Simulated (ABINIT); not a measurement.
Entries from a set of simulations; values are calculated unless marked as measured.

## Au (Gold): phonons and their coupling to the electrons

Symmetry: Fm-3m, No. 225, cubic system. Conventional cell: a = 4.045 Å, b = 4.045 Å, c = 4.045 Å, α = 90.00°, β = 90.00°, γ = 90.00°. Nearest to Au lie 12 Au at 2.86 Å.

```
Au
1.0
     0.00000    2.02257    2.02257
     2.02257    0.00000    2.02257
     2.02257    2.02257    0.00000
Au
1
Direct
  0.00000 0.00000 0.00000
```

| Quantity | Value |
| --- | --- |
| method | DFT LDA, scalar-relativistic, plane waves, PseudoDojo norm-conserving pseudopotentials |
| program | ABINIT 10.8.3 |
| settings of one run | cutoff 32 Ha, 12×12×12 k-mesh, nonlocal form Legendre, Gaussian occupations, smearing width 0.01 Ha, tolvrs 1.00e-10, 4×4×4 q-mesh |
| notes | The database entry behind the starting cell differs from later determinations by our own check (0.1 to 0.3 % short, probably kX units). The program’s warnings: ASR/=0 not allowed with q/=0 => ASR reset to 0 locally 
. The base run prints -1.7 GPa, mostly the error of a finite basis; the relaxation, with a smoothed and higher cutoff, had brought the cell to rest. An error of this size shows a cutoff that is short for these files. These are harmonic frequencies at zero temperature: anharmonic shifts and linewidths and thermal expansion are left out. Spin-orbit coupling is left out, which can matter for the heavy elements here. In a metal the frequencies hang on the k mesh and the smearing, most of all near Kohn anomalies. |
| space group after relaxation | Fm-3m |
| volume per atom | 16.5 Å³ |
| q mesh | 4×4×4 |
| lowest mode on the q mesh (acoustic ones at the zone centre apart) | 38.5 cm⁻¹ |
| zero-point energy per atom | 17.2 meV |
| heat capacity at 300 K | 24.5 J/(mol atoms K) |
| vibrational entropy at 300 K | 47.4 J/(mol atoms K) |
| electron-phonon coupling constant | 0.162 |
| logarithmic mean frequency weighted by the coupling | 120.2 K |
| density of states at the Fermi level | 0.281 states/eV/cell |
| imaginary modes on the q mesh | none |

These meshes don't fix the electron-phonon coupling of Au (Gold): λ on the q mesh runs from 0.16 to 0.19 with the way of summing, weak coupling throughout. Au (Gold) is dynamically stable on the 4×4×4 mesh; its spectrum reaches 160 cm⁻¹.

Wall times in the study that this comes from, which may hold more runs than are used here (ABINIT, LDA, Au, 1 atom), on shared hosts:

| run | k-mesh | cutoff | q-mesh | hardware | runs | wall time |
| --- | --- | --- | --- | --- | --- | --- |
| single point | 8×8×8 | 32 Ha | – | 8 MPI ranks of AMD EPYC 9B14 (Zen 4) | 1 | 3.1 s |
| relax cell and atoms | 12×12×12 | 40 Ha | – | 8 MPI ranks of AMD EPYC 9B14 (Zen 4) | 1 | 28 s |
| single point | 12×12×12 | 32 Ha | – | 8 MPI ranks of AMD EPYC 9B14 (Zen 4) | 1 | 5.7 s |
| zone-centre linear response | 12×12×12 | 32 Ha | – | 8 MPI ranks of AMD EPYC 9B14 (Zen 4) | 1 | 16 s |
| phonons by linear response | 12×12×12 | 32 Ha | 4×4×4 | 8 MPI ranks of AMD EPYC 9B14 (Zen 4) | 1 | 17 min |
| phonon dispersion | 12×12×12 | 32 Ha | 4×4×4 | 1 thread of AMD EPYC 9B14 (Zen 4) | 1 | 0.66 s |
| phonon density of states | 12×12×12 | 32 Ha | 4×4×4 | 1 thread of AMD EPYC 9B14 (Zen 4) | 1 | 0.73 s |
| non-self-consistent bands | 24×24×24 | 32 Ha | – | 8 MPI ranks of AMD EPYC 9B14 (Zen 4) | 1 | 16 s |
| electron-phonon coupling | 24×24×24 | 32 Ha | 4×4×4 | 8 MPI ranks of AMD EPYC 9B14 (Zen 4) | 3 | 36 s to 1.8 min each |

Each time is that of one step. Some steps read the files of earlier runs, which need not all be listed here.

[Host names and launcher messages were left out of these logs when they were recorded.]

[Logs are printed without paths, hosts, clocks, repeated set-up lines and the standing remarks that a program may print on its own settings, such as how far it seeks lower states.]

[Hosts, paths, dates, database ids (printed as entryN), source tags and the programs' standing remarks are cut or masked in the printed files.]
